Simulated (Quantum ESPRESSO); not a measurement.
# Band extrema and thermoelectric coefficients of KI, part 2 of 5

Aim: where do the bands of KI have their extrema, how heavy are electrons and holes, and what Seebeck coefficient follows?

Quantum ESPRESSO 7.5; DFT LDA, scalar-relativistic, plane waves, PseudoDojo norm-conserving pseudopotentials.

So far, gap on the ground-state mesh (eV): step 2 (a first look on a coarse mesh) 2.98.

## (3) Relaxing the structure

Band edges move by tens of meV for each per cent of volume, so cell and ions are relaxed before anything is read from the bands.

Contents of relax.in:

```
&control
   calculation = 'vc-relax'
   prefix = 'x'
   outdir = './tmp'
   pseudo_dir = './pseudo'
   tprnfor = .true.
   tstress = .true.
   forc_conv_thr = 2.0d-05
   etot_conv_thr = 1.0d-07
   nstep = 40
/
&system
   ibrav = 0
   nat = 2
   ntyp = 2
   ecutwfc = 72.0
   occupations = 'fixed'
   nbnd = 10
/
&electrons
   conv_thr = 1.0d-11
   mixing_beta = 0.7
   electron_maxstep = 100
/
&ions
/
&cell
   press_conv_thr = 0.1
/
ATOMIC_SPECIES
 K      39.0983  K.upf
 I     126.9045  I.upf
CELL_PARAMETERS angstrom
     4.291197000    0.000000000    0.000000000
     0.000000000    4.291197000    0.000000000
     0.000000000    0.000000000    4.291197000
ATOMIC_POSITIONS crystal
 K      0.000000000   0.000000000   0.000000000
 I      0.500000000   0.500000000   0.500000000
K_POINTS automatic
 6 6 6 0 0 0
```

On the command line:

```sh
$ OMP_NUM_THREADS=1 mpirun -n 4 pw.x -nk 4 -in relax.in > relax.out
```

Output:

```text
[banner, memory and clock lines left out]
Program PWSCF v.7.5

     Message from routine setup:
     using ibrav=0 with symmetry is DISCOURAGED, use correct ibrav instead

     G-vector sticks info

     bravais-lattice index     =            0
     lattice parameter (alat)  =       8.1092  a.u.
     unit-cell volume          =     533.2513 (a.u.)^3
     number of atoms/cell      =            2
     number of atomic types    =            2
     number of electrons       =        16.00
     number of Kohn-Sham states=           10
     kinetic-energy cutoff     =      72.0000  Ry
     charge density cutoff     =     288.0000  Ry
     scf convergence threshold =      1.0E-11
     mixing beta               =       0.7000
     number of iterations used =            8  plain     mixing
     energy convergence thresh.=      1.0E-07
     force convergence thresh. =      2.0E-05
     press convergence thresh. =      1.0E-01
     Exchange-correlation= SLA  PW   NOGX NOGC
                           (   1   4   0   0   0   0   0)
     nstep                     =           40

     celldm(1)=   8.109187  celldm(2)=   0.000000  celldm(3)=   0.000000
     celldm(4)=   0.000000  celldm(5)=   0.000000  celldm(6)=   0.000000

     crystal axes: (cart. coord. in units of alat)
               a(1) = (   1.000000   0.000000   0.000000 )
               a(2) = (   0.000000   1.000000   0.000000 )
               a(3) = (   0.000000   0.000000   1.000000 )

     reciprocal axes: (cart. coord. in units 2 pi/alat)
               b(1) = (  1.000000  0.000000  0.000000 )
               b(2) = (  0.000000  1.000000  0.000000 )
               b(3) = (  0.000000  0.000000  1.000000 )

     PseudoPot. # 1 for K  read from file:
     ./pseudo/K.upf
     Pseudo is Norm-conserving + core correction, Zval =  9.0
     Using radial grid of 2170 points,  6 beta functions with:
                l(1) =   0
                l(2) =   0
                l(3) =   1
                l(4) =   1
                l(5) =   2
                l(6) =   2

     PseudoPot. # 2 for I  read from file:
     ./pseudo/I.upf
     Pseudo is Norm-conserving + core correction, Zval =  7.0
     Using radial grid of 1182 points,  6 beta functions with:
                l(1) =   0
                l(2) =   0
                l(3) =   1
                l(4) =   1
                l(5) =   2
                l(6) =   2

     atomic species   valence    mass     pseudopotential
     K                 9.00    39.09830     K ( 1.00)
     I                 7.00   126.90450     I ( 1.00)

     48 Sym. Ops., with inversion, found

   Cartesian axes

     site n.     atom                  positions (alat units)
         1        K      tau(   1) = (   0.0000000   0.0000000   0.0000000  )
         2        I      tau(   2) = (   0.5000000   0.5000000   0.5000000  )

     number of k points=    20
                       cart. coord. in units 2pi/alat
        k(    1) = (   0.0000000   0.0000000   0.0000000), wk =   0.0092593
        k(    2) = (   0.0000000   0.0000000   0.1666667), wk =   0.0555556
        k(    3) = (   0.0000000   0.0000000   0.3333333), wk =   0.0555556
        k(    4) = (   0.0000000   0.0000000  -0.5000000), wk =   0.0277778
        k(    5) = (   0.0000000   0.1666667   0.1666667), wk =   0.1111111
        k(    6) = (   0.0000000   0.1666667   0.3333333), wk =   0.2222222
        k(    7) = (   0.0000000   0.1666667  -0.5000000), wk =   0.1111111
        k(    8) = (   0.0000000   0.3333333   0.3333333), wk =   0.1111111
        k(    9) = (   0.0000000   0.3333333  -0.5000000), wk =   0.1111111
        k(   10) = (   0.0000000  -0.5000000  -0.5000000), wk =   0.0277778
        k(   11) = (   0.1666667   0.1666667   0.1666667), wk =   0.0740741
        k(   12) = (   0.1666667   0.1666667   0.3333333), wk =   0.2222222
        k(   13) = (   0.1666667   0.1666667  -0.5000000), wk =   0.1111111
        k(   14) = (   0.1666667   0.3333333   0.3333333), wk =   0.2222222
        k(   15) = (   0.1666667   0.3333333  -0.5000000), wk =   0.2222222
        k(   16) = (   0.1666667  -0.5000000  -0.5000000), wk =   0.0555556
[...]
Dense  grid:    43819 G-vectors     FFT dimensions: (  45,  45,  45)

     Initial potential from superposition of free atoms

     starting charge      15.9839, renormalised to      16.0000
     Starting wfcs are    9 randomized atomic wfcs +    1 random wfcs

     per-process dynamical memory:    29.7 Mb

     Self-consistent Calculation

     iteration #  1     ecut=    72.00 Ry     beta= 0.70
     Davidson diagonalization with overlap
     ethr =  1.00E-02,  avg # of iterations =  4.3

     Threshold (ethr) on eigenvalues was too large:
     Diagonalizing with lowered threshold

     Davidson diagonalization with overlap
     ethr =  1.68E-04,  avg # of iterations =  4.8

     total energy              =     -86.07470702 Ry
     estimated scf accuracy    <       0.02342545 Ry

     iteration #  2     ecut=    72.00 Ry     beta= 0.70
     Davidson diagonalization with overlap
     ethr =  1.46E-04,  avg # of iterations =  3.4

     total energy              =     -86.08088580 Ry
     estimated scf accuracy    <       0.00327267 Ry

     iteration #  3     ecut=    72.00 Ry     beta= 0.70
     Davidson diagonalization with overlap
     ethr =  2.05E-05,  avg # of iterations =  4.5

     total energy              =     -86.08165900 Ry
     estimated scf accuracy    <       0.00008404 Ry

     iteration #  4     ecut=    72.00 Ry     beta= 0.70
     Davidson diagonalization with overlap
     ethr =  5.25E-07,  avg # of iterations =  6.0

     total energy              =     -86.08170501 Ry
     estimated scf accuracy    <       0.00000340 Ry

     iteration #  5     ecut=    72.00 Ry     beta= 0.70
     Davidson diagonalization with overlap
     ethr =  2.12E-08,  avg # of iterations =  3.1

     total energy              =     -86.08170621 Ry
     estimated scf accuracy    <       0.00000023 Ry

     iteration #  6     ecut=    72.00 Ry     beta= 0.70
     Davidson diagonalization with overlap
     ethr =  1.43E-09,  avg # of iterations =  3.6

     total energy              =     -86.08170626 Ry
     estimated scf accuracy    <       0.00000005 Ry

     iteration #  7     ecut=    72.00 Ry     beta= 0.70
     Davidson diagonalization with overlap
     ethr =  3.22E-10,  avg # of iterations =  2.0

     total energy              =     -86.08170627 Ry
     estimated scf accuracy    <          3.6E-10 Ry

     iteration #  8     ecut=    72.00 Ry     beta= 0.70
     Davidson diagonalization with overlap
     ethr =  2.27E-12,  avg # of iterations =  5.2

[...]
b(1) = (  1.041300  0.000000  0.000000 )
               b(2) = (  0.000000  1.041300  0.000000 )
               b(3) = (  0.000000  0.000000  1.041300 )

     PseudoPot. # 1 for K  read from file:
     ./pseudo/K.upf
     Pseudo is Norm-conserving + core correction, Zval =  9.0
     Using radial grid of 2170 points,  6 beta functions with:
                l(1) =   0
                l(2) =   0
                l(3) =   1
                l(4) =   1
                l(5) =   2
                l(6) =   2

     PseudoPot. # 2 for I  read from file:
     ./pseudo/I.upf
     Pseudo is Norm-conserving + core correction, Zval =  7.0
     Using radial grid of 1182 points,  6 beta functions with:
                l(1) =   0
                l(2) =   0
                l(3) =   1
                l(4) =   1
                l(5) =   2
                l(6) =   2

     atomic species   valence    mass     pseudopotential
     K                 9.00    39.09830     K ( 1.00)
     I                 7.00   126.90450     I ( 1.00)

     48 Sym. Ops., with inversion, found

   Cartesian axes

     site n.     atom                  positions (alat units)
         1        K      tau(   1) = (   0.0000000   0.0000000   0.0000000  )
         2        I      tau(   2) = (   0.4801688   0.4801688   0.4801688  )

     number of k points=    20
                       cart. coord. in units 2pi/alat
[...]
k(   13) = (   0.1735501   0.1735501  -0.5206502), wk =   0.1111111
        k(   14) = (   0.1735501   0.3471001   0.3471001), wk =   0.2222222
        k(   15) = (   0.1735501   0.3471001  -0.5206502), wk =   0.2222222
        k(   16) = (   0.1735501  -0.5206502  -0.5206502), wk =   0.0555556
        k(   17) = (   0.3471001   0.3471001   0.3471001), wk =   0.0740741
        k(   18) = (   0.3471001   0.3471001  -0.5206502), wk =   0.1111111
        k(   19) = (   0.3471001  -0.5206502  -0.5206502), wk =   0.0555556
        k(   20) = (  -0.5206502  -0.5206502  -0.5206502), wk =   0.0092593

     Dense  grid:    39007 G-vectors     FFT dimensions: (  45,  45,  45)

     Initial potential from superposition of free atoms

     starting charge      15.9839, renormalised to      16.0000
     Starting wfcs are    9 randomized atomic wfcs +    1 random wfcs

     per-process dynamical memory:    30.1 Mb

     Self-consistent Calculation

[...]
c_bands:  1 eigenvalues not converged
     c_bands:  1 eigenvalues not converged
     c_bands:  1 eigenvalues not converged
     c_bands:  1 eigenvalues not converged
[...]
total energy              =     -86.08527123 Ry
[...]
iteration #  3     ecut=    72.00 Ry     beta= 0.70
     Davidson diagonalization with overlap
     ethr =  1.39E-05,  avg # of iterations =  2.2

     total energy              =     -86.08567498 Ry
     estimated scf accuracy    <       0.00006679 Ry

     iteration #  4     ecut=    72.00 Ry     beta= 0.70
     Davidson diagonalization with overlap
     ethr =  4.17E-07,  avg # of iterations =  4.8

     total energy              =     -86.08570232 Ry
     estimated scf accuracy    <       0.00000208 Ry

     iteration #  5     ecut=    72.00 Ry     beta= 0.70
     Davidson diagonalization with overlap
     ethr =  1.30E-08,  avg # of iterations =  4.1

     total energy              =     -86.08570373 Ry
     estimated scf accuracy    <       0.00000015 Ry

     iteration #  6     ecut=    72.00 Ry     beta= 0.70
     Davidson diagonalization with overlap
     ethr =  9.40E-10,  avg # of iterations =  2.8

     total energy              =     -86.08570373 Ry
     estimated scf accuracy    <       0.00000007 Ry

     iteration #  7     ecut=    72.00 Ry     beta= 0.70
     Davidson diagonalization with overlap
     ethr =  4.65E-10,  avg # of iterations =  2.0

     total energy              =     -86.08570374 Ry
     estimated scf accuracy    <          2.8E-10 Ry

     iteration #  8     ecut=    72.00 Ry     beta= 0.70
     Davidson diagonalization with overlap
     ethr =  1.78E-12,  avg # of iterations =  5.5

     total energy              =     -86.08570374 Ry
     estimated scf accuracy    <          1.3E-10 Ry

     iteration #  9     ecut=    72.00 Ry     beta= 0.70
     Davidson diagonalization with overlap
     ethr =  8.18E-13,  avg # of iterations =  2.3

     total energy              =     -86.08570374 Ry
     estimated scf accuracy    <          5.7E-13 Ry

     iteration # 10     ecut=    72.00 Ry     beta= 0.70
     Davidson diagonalization with overlap
     ethr =  1.00E-13,  avg # of iterations =  2.4

     End of self-consistent calculation

[...]
k = 0.0000 0.0000 0.3471 (  4869 PWs)   bands (ev):

[...]
k = 0.0000 0.0000-0.5207 (  4918 PWs)   bands (ev):

[...]
k = 0.0000 0.1736 0.1736 (  4881 PWs)   bands (ev):

[...]
k = 0.0000 0.1736 0.3471 (  4876 PWs)   bands (ev):

[...]
k = 0.0000 0.1736-0.5207 (  4874 PWs)   bands (ev):

[...]
k = 0.0000 0.3471 0.3471 (  4877 PWs)   bands (ev):

[...]
k = 0.0000 0.3471-0.5207 (  4864 PWs)   bands (ev):

[...]
k = 0.0000-0.5207-0.5207 (  4844 PWs)   bands (ev):

[...]
k = 0.1736 0.1736 0.1736 (  4860 PWs)   bands (ev):

[...]
k = 0.1736 0.1736 0.3471 (  4878 PWs)   bands (ev):

[...]
k = 0.1736 0.1736-0.5207 (  4874 PWs)   bands (ev):

   -25.2376  -9.1559  -8.9201  -8.9111  -7.3758   1.1976   2.7952   2.9418
     9.3312   9.3762

          k = 0.1736 0.3471 0.3471 (  4889 PWs)   bands (ev):

   -25.2355  -9.0603  -8.9973  -8.9116  -7.3944   1.7819   1.9530   2.9161
     8.5556  10.1437

          k = 0.1736 0.3471-0.5207 (  4868 PWs)   bands (ev):

   -25.2334  -9.0738  -8.9934  -8.9053  -7.3690   1.4893   2.0029   2.9922
     8.1128   9.8189

          k = 0.1736-0.5207-0.5207 (  4896 PWs)   bands (ev):

   -25.2312  -9.0313  -9.0313  -8.9005  -7.3660   1.6504   1.6504   3.0501
     7.6232   9.9532

          k = 0.3471 0.3471 0.3471 (  4875 PWs)   bands (ev):

   -25.2313  -9.0201  -8.9814  -8.9814  -7.3246   1.9654   1.9654   1.9999
     8.9307   9.4343

          k = 0.3471 0.3471-0.5207 (  4850 PWs)   bands (ev):

   -25.2292  -9.0334  -8.9822  -8.9734  -7.2875   1.5910   1.9712   2.0979
     8.6392   9.1981

          k = 0.3471-0.5207-0.5207 (  4824 PWs)   bands (ev):

   -25.2272  -9.0133  -9.0133  -8.9700  -7.2441   1.6417   1.6417   2.0478
     8.5516   9.4279

          k =-0.5207-0.5207-0.5207 (  4776 PWs)   bands (ev):

   -25.2251  -9.0043  -9.0043  -9.0043  -7.1797   1.6366   1.6366   1.6366
     9.2184   9.2184

     highest occupied, lowest unoccupied level (ev):     3.7277    7.0461

!    total energy              =     -86.08570374 Ry
     estimated scf accuracy    <          1.4E-14 Ry

     The total energy is the sum of the following terms:
     one-electron contribution =     -21.08831246 Ry
     hartree contribution      =      15.81165568 Ry
     xc contribution           =     -20.47015429 Ry
     ewald contribution        =     -60.33889267 Ry

     convergence has been achieved in  10 iterations

     Forces acting on atoms (cartesian axes, Ry/au):

     atom    1 type  1   force =     0.00000000    0.00000000    0.00000000
     atom    2 type  2   force =     0.00000000    0.00000000    0.00000000

     Total force =     0.000000     Total SCF correction =     0.000000

     Computing stress (Cartesian axis) and pressure

          total   stress  (Ry/bohr**3)                   (kbar)     P=       -0.04
  -0.00000024   0.00000000   0.00000000           -0.04        0.00        0.00
   0.00000000  -0.00000024   0.00000000            0.00       -0.04        0.00
   0.00000000   0.00000000  -0.00000024            0.00        0.00       -0.04

     XML data file, charge density, pseudopotentials, collected wavefunctions
```

Elapsed: 37 s, on 4 MPI ranks of Arm Neoverse V1, shared host; peak memory 0.08 GiB; 2.5 min of CPU time.

The steps of the relaxation:

```csv
step,energy less that of the first step (eV),largest force (eV/Å),volume (Å³)
1,0.0000,0.0000,79.02
2,-0.0072,0.0000,78.33
3,-0.0172,0.0000,77.30
4,-0.0302,0.0000,75.78
5,-0.0449,0.0000,73.53
6,-0.0545,0.0000,70.25
7,-0.0545,0.0000,69.96
8,-0.0545,0.0000,69.99
9,-0.0544,0.0000,69.99
```

```csv
"conventional cell, symmetrised",before,after,change
a (Å),4.291,4.121,-4.0 %
b (Å),4.291,4.121,-4.0 %
c (Å),4.291,4.121,-4.0 %
volume (Å³/atom),39.51,34.99,-11.4 %
```

Final coordinates:

```
CELL_PARAMETERS angstrom
4.12100 0.00000 0.00000
0.00000 4.12100 0.00000
0.00000 0.00000 4.12100
ATOMIC_POSITIONS crystal
K 0.00000 0.00000 0.00000
I 0.50000 0.50000 0.50000
```

Numbers from this step:

```
free energy                  : -1171.2557 eV
energy per atom              : -585.6278 eV
volume per atom              : 34.99 Å³
pressure                     : -0.004 GPa
gap on the ground-state mesh : 3.318 eV
```

The cell shrank by 11.4 % in volume.

[end of part 2 of 5]

[Launcher and loader lines and one remark on files are left out of these logs.]

[Logs are printed without paths, hosts, clocks, repeated set-up lines and the standing remarks that a program may print on its own settings, such as how far it seeks lower states.]

[Hosts, paths, dates, database ids (printed as entryN), source tags and the programs' standing remarks are cut or masked in the printed files.]
